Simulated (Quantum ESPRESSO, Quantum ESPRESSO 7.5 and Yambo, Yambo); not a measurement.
**Quasiparticle gap of BaO2 (I4/mmm) in Yambo**

Wanted: ground state, empty states, screening and self-energy for BaO2 (I4/mmm).

Program: Quantum ESPRESSO 7.5 and Yambo 5.3.0. Level of theory: LDA and many-body steps on it, plane waves. Results are calculated unless marked as measured.

Report form: the programs' logs are mostly left out.

**1. Set-up**

The structure is tetragonal, space group I4/mmm (No. 139). Conventional cell: a = 3.802 Å, b = 3.802 Å, c = 6.779 Å, α = 90.00°, β = 90.00°, γ = 90.00°. Ba has 10 O at 2.66 to 2.79 Å nearest. Nearest to O lie 1 O at 1.46 Å and 5 Ba at 2.66 to 2.79 Å. Farther neighbours and most contacts between anions are not listed.

Geometry: measured (diffraction); atoms relaxed with LDA. The runs that relaxed it are not among those shown. Spin-orbit coupling is left out unless a step names it.

**2. Ground state**

This step: Quantum ESPRESSO 7.5; DFT, LDA, plane waves, norm-conserving pseudopotentials.

The ground-state density comes first.

pw.in reads:

```
&control
  calculation = 'scf'
  prefix = 'x'
  outdir = 'o'
  pseudo_dir = 'pseudo'
/
&system
  ibrav = 0
  nat = 3
  ntyp = 2
  ecutwfc = 72.0
  nbnd = 16
  force_symmorphic = .true.
/
&electrons
  conv_thr = 1e-10
  electron_maxstep = 80
  mixing_beta = 0.5
/
ATOMIC_SPECIES
  Ba 137.33 Ba.upf
  O 15.999 O.upf
CELL_PARAMETERS angstrom
  -1.9008000000 1.9008000000 3.3893000000
  1.9008000000 -1.9008000000 3.3893000000
  1.9008000000 1.9008000000 -3.3893000000
ATOMIC_POSITIONS crystal
  Ba 0.0000000000 0.0000000000 0.0000000000
  O 0.3922959898 0.3922959898 0.0000000000
  O 0.6077040102 0.6077040102 0.0000000000
K_POINTS automatic
  8 8 8 0 0 0
```

Started as:

```console
$ OMP_NUM_THREADS=1 mpirun -n 4 pw.x -nk 4 -in pw.in > pw.out
```

Run time: 30 s. Hardware: 4 MPI ranks of Intel Xeon Platinum 8259CL at 2.50GHz (Skylake/Cascade Lake), shared host; peak memory 0.32 GiB.

This step gave:

| Quantity | Value |
| --- | --- |
| total energy | -1666.3586 eV |
| gap | 1.905 eV |
| k of the valence top | -0.5, -0.5, -0.5 |
| k of the conduction bottom | -0.5, -0.5, -0.5 |
| least direct gap | 1.905 eV |

The gap is direct, at (-0.500, -0.500, -0.500).

**3. Bands along the symmetry lines**

Levels along a band path, at the cheap level, show where the edges lie and whether the meshes to come will hold them.

pw.in reads:

```
&control
  calculation = 'bands'
  prefix = 'x'
  outdir = 'o'
  pseudo_dir = 'pseudo'
/
&system
  ibrav = 0
  nat = 3
  ntyp = 2
  ecutwfc = 72.0
  nbnd = 17
  force_symmorphic = .true.
/
&electrons
  conv_thr = 1e-9
  electron_maxstep = 80
  diago_full_acc = .true.
  diago_thr_init = 5e-6
/
ATOMIC_SPECIES
  Ba 137.33 Ba.upf
  O 15.999 O.upf
CELL_PARAMETERS angstrom
  -1.9008000000 1.9008000000 3.3893000000
  1.9008000000 -1.9008000000 3.3893000000
  1.9008000000 1.9008000000 -3.3893000000
ATOMIC_POSITIONS crystal
  Ba 0.0000000000 0.0000000000 0.0000000000
  O 0.3922959898 0.3922959898 0.0000000000
  O 0.6077040102 0.6077040102 0.0000000000
K_POINTS crystal
  76
  0.00000000 0.00000000 0.00000000 1
  0.00000000 0.00000000 0.06250000 1
  0.00000000 0.00000000 0.12500000 1
  0.00000000 0.00000000 0.18750000 1
  0.00000000 0.00000000 0.25000000 1
  0.00000000 0.00000000 0.31250000 1
  0.00000000 0.00000000 0.37500000 1
  0.00000000 0.00000000 0.43750000 1
  0.00000000 0.00000000 0.50000000 1
  0.03125000 0.03125000 0.46875000 1
  0.06250000 0.06250000 0.43750000 1
  0.09375000 0.09375000 0.40625000 1
  0.12500000 0.12500000 0.37500000 1
  0.15625000 0.15625000 0.34375000 1
  0.18750000 0.18750000 0.31250000 1
  0.21875000 0.21875000 0.28125000 1
  0.25000000 0.25000000 0.25000000 1
  0.21875000 0.28125000 0.21875000 1
  0.18750000 0.31250000 0.18750000 1
  0.15625000 0.34375000 0.15625000 1
  0.12500000 0.37500000 0.12500000 1
  0.09375000 0.40625000 0.09375000 1
  0.06250000 0.43750000 0.06250000 1
  0.03125000 0.46875000 0.03125000 1
  0.00000000 0.50000000 0.00000000 1
  0.00000000 0.43750000 0.00000000 1
  0.00000000 0.37500000 0.00000000 1
  0.00000000 0.31250000 0.00000000 1
  0.00000000 0.25000000 0.00000000 1
  0.00000000 0.18750000 0.00000000 1
  0.00000000 0.12500000 0.00000000 1
  0.00000000 0.06250000 0.00000000 1
  0.00000000 0.00000000 0.00000000 1
  0.06250000 0.06250000 -0.06250000 1
  0.12500000 0.12500000 -0.12500000 1
  0.18750000 0.18750000 -0.18750000 1
  0.25000000 0.25000000 -0.25000000 1
  0.31250000 0.31250000 -0.31250000 1
  0.37500000 0.37500000 -0.37500000 1
  0.43750000 0.43750000 -0.43750000 1
  0.50000000 0.50000000 -0.50000000 1
  0.47857885 0.52142115 -0.47857885 1
  0.45715770 0.54284230 -0.45715770 1
  0.43573656 0.56426344 -0.43573656 1
  0.41431541 0.58568459 -0.41431541 1
  0.39289426 0.60710574 -0.39289426 1
  0.37147312 0.62852688 -0.37147312 1
  0.35005197 0.64994803 -0.35005197 1
  0.32863082 0.67136918 -0.32863082 1
  -0.32863082 0.32863082 0.32863082 1
  -0.28755197 0.28755197 0.28755197 1
  -0.24647311 0.24647311 0.24647311 1
  -0.20539426 0.20539426 0.20539426 1
  -0.16431541 0.16431541 0.16431541 1
  -0.12323656 0.12323656 0.12323656 1
  -0.08215770 0.08215770 0.08215770 1
  -0.04107885 0.04107885 0.04107885 1
  0.00000000 0.00000000 0.00000000 1
  0.00000000 0.00000000 0.50000000 1
  -0.01965771 0.01965771 0.50000000 1
  -0.03931541 0.03931541 0.50000000 1
  -0.05897312 0.05897312 0.50000000 1
  -0.07863083 0.07863083 0.50000000 1
  -0.09828853 0.09828853 0.50000000 1
  -0.11794624 0.11794624 0.50000000 1
  -0.13760394 0.13760394 0.50000000 1
  -0.15726165 0.15726165 0.50000000 1
  0.50000000 0.50000000 -0.15726165 1
  0.50000000 0.50000000 -0.20010394 1
  0.50000000 0.50000000 -0.24294624 1
  0.50000000 0.50000000 -0.28578853 1
  0.50000000 0.50000000 -0.32863082 1
  0.50000000 0.50000000 -0.37147312 1
  0.50000000 0.50000000 -0.41431541 1
  0.50000000 0.50000000 -0.45715771 1
  0.50000000 0.50000000 -0.50000000 1
```

The job ended after 8.8 s (4 MPI ranks; peak memory 0.25 GiB; 35 s of CPU time).

Numbers from this step:

| Property | Result |
| --- | --- |
| gap | 1.905 eV |
| k of the valence top | 0.5, 0.5, -0.5 |
| k of the conduction bottom | 0.5, 0.5, -0.5 |
| least direct gap | 1.905 eV |

The gap is 1.905 eV, as in the run before at this level.

The electronic bands at the labelled points (eV, zero at the top of the highest filled band):

```csv
point,band 8,band 9,band 10,band 11,band 12,band 13,band 14,band 15
Γ,-3.71,-3.71,-1.20,-1.20,3.09,4.36,5.23,7.01
halfway,-4.74,-3.56,-1.82,-0.30,5.07,5.72,6.16,6.46
X,-3.36,-3.32,-2.36,-0.26,4.93,6.21,6.47,7.92
halfway,-3.39,-3.38,-2.00,-0.54,4.17,6.21,6.49,6.93
P,-3.42,-3.42,-1.25,-1.25,3.54,6.35,6.35,6.50
halfway,-4.10,-4.10,-0.89,-0.86,3.36,5.58,6.56,7.14
N,-4.98,-4.83,-0.48,-0.35,3.10,4.83,5.88,7.10
halfway,-4.39,-4.29,-0.92,-0.80,4.03,4.14,5.99,6.49
Γ,-3.71,-3.71,-1.20,-1.20,3.09,4.36,5.23,7.01
halfway,-3.72,-3.72,-0.54,-0.54,2.41,3.25,4.95,7.51
M,-3.67,-3.67,0.00,0.00,1.91,4.41,5.71,7.92
halfway,-4.03,-3.97,-0.07,-0.04,2.61,4.45,6.43,6.68
S,-4.65,-4.53,-0.30,-0.19,4.29,4.53,5.55,7.55
jump to S0,-4.65,-4.53,-0.30,-0.19,4.29,4.53,5.55,7.55
halfway,-4.65,-4.54,-1.01,-0.81,4.98,5.04,5.77,6.84
Γ,-3.71,-3.71,-1.20,-1.20,3.09,4.36,5.23,7.01
jump to X,-3.36,-3.32,-2.36,-0.26,4.93,6.21,6.47,7.92
halfway,-3.61,-3.39,-2.16,-0.24,4.90,6.10,6.78,7.94
R,-4.23,-3.46,-1.61,-0.20,4.79,5.86,6.53,7.30
jump to G,-4.23,-3.46,-1.61,-0.20,4.79,5.86,6.53,7.30
halfway,-4.58,-3.63,-0.28,-0.06,3.27,4.49,6.13,6.73
M,-3.67,-3.67,0.00,0.00,1.91,4.41,5.71,7.92
```

**4. Empty states on the mesh, 4×4×4 mesh, 122 bands**

The sums over transitions need many empty states on a uniform mesh; this step solves for them.

pw.in reads:

```
&control
  calculation = 'nscf'
  prefix = 'x'
  outdir = 'o'
  pseudo_dir = 'pseudo'
/
&system
  ibrav = 0
  nat = 3
  ntyp = 2
  ecutwfc = 72.0
  nbnd = 122
  force_symmorphic = .true.
/
&electrons
  conv_thr = 1e-9
  electron_maxstep = 80
  diago_full_acc = .true.
  diago_thr_init = 5e-6
/
ATOMIC_SPECIES
  Ba 137.33 Ba.upf
  O 15.999 O.upf
CELL_PARAMETERS angstrom
  -1.9008000000 1.9008000000 3.3893000000
  1.9008000000 -1.9008000000 3.3893000000
  1.9008000000 1.9008000000 -3.3893000000
ATOMIC_POSITIONS crystal
  Ba 0.0000000000 0.0000000000 0.0000000000
  O 0.3922959898 0.3922959898 0.0000000000
  O 0.6077040102 0.6077040102 0.0000000000
K_POINTS automatic
  4 4 4 0 0 0
```

Wall time 16 s (4 MPI ranks); peak memory 0.37 GiB.

This step gave:

```yaml
gap: 1.905 eV
k_of_the_valence_top: -0.5, -0.5, -0.5
k_of_the_conduction_bottom: -0.5, -0.5, -0.5
least_direct_gap: 1.905 eV
k_points_computed: 13
lowest_point_of_the_top_converged_band_above_the_valence_top: 86.8358 eV
```

On this mesh the gap is 1.905 eV.

**5. Conversion and set-up**

This step: Yambo 5.3.0; conversion and set-up on LDA, plane waves, norm-conserving pseudopotentials.

The states are converted to the many-body program's format and the q mesh is built.

Started as:

```console
$ (cd o/x.save; p2y > p2y.log; mv SAVE ../..); yambo > setup.log
```

**6. Screening and self-energy, 4×4×4 mesh, 122 bands, screening to 163.3 eV**

Now the one-shot GW correction: screening in the RPA, then the self-energy of the levels asked for.

This step: G0W0 on LDA, plane waves, norm-conserving pseudopotentials.

gw1.in reads:

```
HF_and_locXC
gw0
dyson
ppa
em1d
rim_cut
RandQpts= 1000000
RandGvec= 1 RL
EXXRLvcs= 72 Ry
VXCRLvcs= 288 Ry
Chimod= "HARTREE"
% BndsRnXp
 1 | 122 |
%
NGsBlkXp= 12 Ry
% LongDrXp
 1 | 1 | 1 |
%
% GbndRnge
 1 | 122 |
%
DysSolver= "n"
ExtendOut
PPAPntXp= 27.21138 eV
% QPkrange
 1 | 13 | 10 | 14 |
%
```

Started as:

```console
$ OMP_NUM_THREADS=1 mpirun -n 4 yambo -F gw1.in -J gw1 -C gw1 > gw1.log
```

Numbers from this step:

| Quantity | Value |
| --- | --- |
| G0W0 gap on the mesh | 3.783 eV |
| starting gap on the mesh | 1.905 eV |
| k of the valence top | -0.5, -0.5, -0.5 |
| k of the conduction bottom | -0.5, -0.5, -0.5 |
| least direct G0W0 gap on the computed points | 3.783 eV |
| Z at the valence top | 0.7790 |
| Z at the conduction bottom | 0.8619 |

The gap on the mesh goes from 1.91 eV to 3.78 eV, a correction of +1.88 eV.

Limits: finite bands, cutoff and mesh; no spin-orbit coupling. v1 is the top filled band, c1 the lowest empty one. Levels before and after the correction, in eV, zero at the valence-band top of each column:

|  | conduction bottom | valence top |
| --- | --- | --- |
| Kohn-Sham | 1.91 | 0.00 |
| G0W0 | 3.78 | 0.00 |

```csv
,level,energy (eV)
Kohn-Sham,(-0.5 -0.5 -0.5) v2-v1,0.000
Kohn-Sham,(-0.5 -0.5 -0.5) c1,1.905
Kohn-Sham,(-0.5 -0.5 -0.5) c2,4.414
Kohn-Sham,(-0.5 -0.5 -0.5) c3,5.709
G0W0,(-0.5 -0.5 -0.5) v2-v1,0.000
G0W0,(-0.5 -0.5 -0.5) c1,3.783
G0W0,(-0.5 -0.5 -0.5) c2,7.160
G0W0,(-0.5 -0.5 -0.5) c3,7.814
```

**7. Where the time went**

Times are wall times on the hardware named with each run, good to a factor of about two.

```csv
step,time,memory (GiB)
ground state,30 s,0.32
bands along the symmetry lines,8.8 s,0.25
empty states on the mesh,16 s,0.37
```

**8. Summary of results**

- LDA gap: 1.91 eV, direct
- G0W0 gap on the mesh: 3.78 eV
- GW settings: 4×4×4 mesh, 122 bands, screening to 163.3 eV, Godby-Needs plasmon pole
- known limits: not at the basis limit; no spin-orbit coupling

G0W0 moves the gap on the mesh from 1.91 eV to 3.78 eV (+1.88 eV), with Z of 0.78 and 0.86 at the edges. The dearest step here is «screening and self-energy». Bands and cutoff are finite, so the gap is not at the basis limit. The miss can reach some tenths of an eV and take either sign; the mesh is an error of its own. The many-body steps are scalar-relativistic: spin-orbit coupling is not in them.

[Paths, hosts, dates, memory and timing lines, banners, echoed tables and standing remarks are left out of the program output.]

[Logs are printed without paths, hosts, clocks, repeated set-up lines and the standing remarks that a program may print on its own settings, such as how far it seeks lower states.]

[Runs of the session that timed out or met a known fault of the program may be left out.]

[Hosts, paths, dates, database ids (printed as entryN), source tags and the programs' standing remarks are cut or masked in the printed files.]
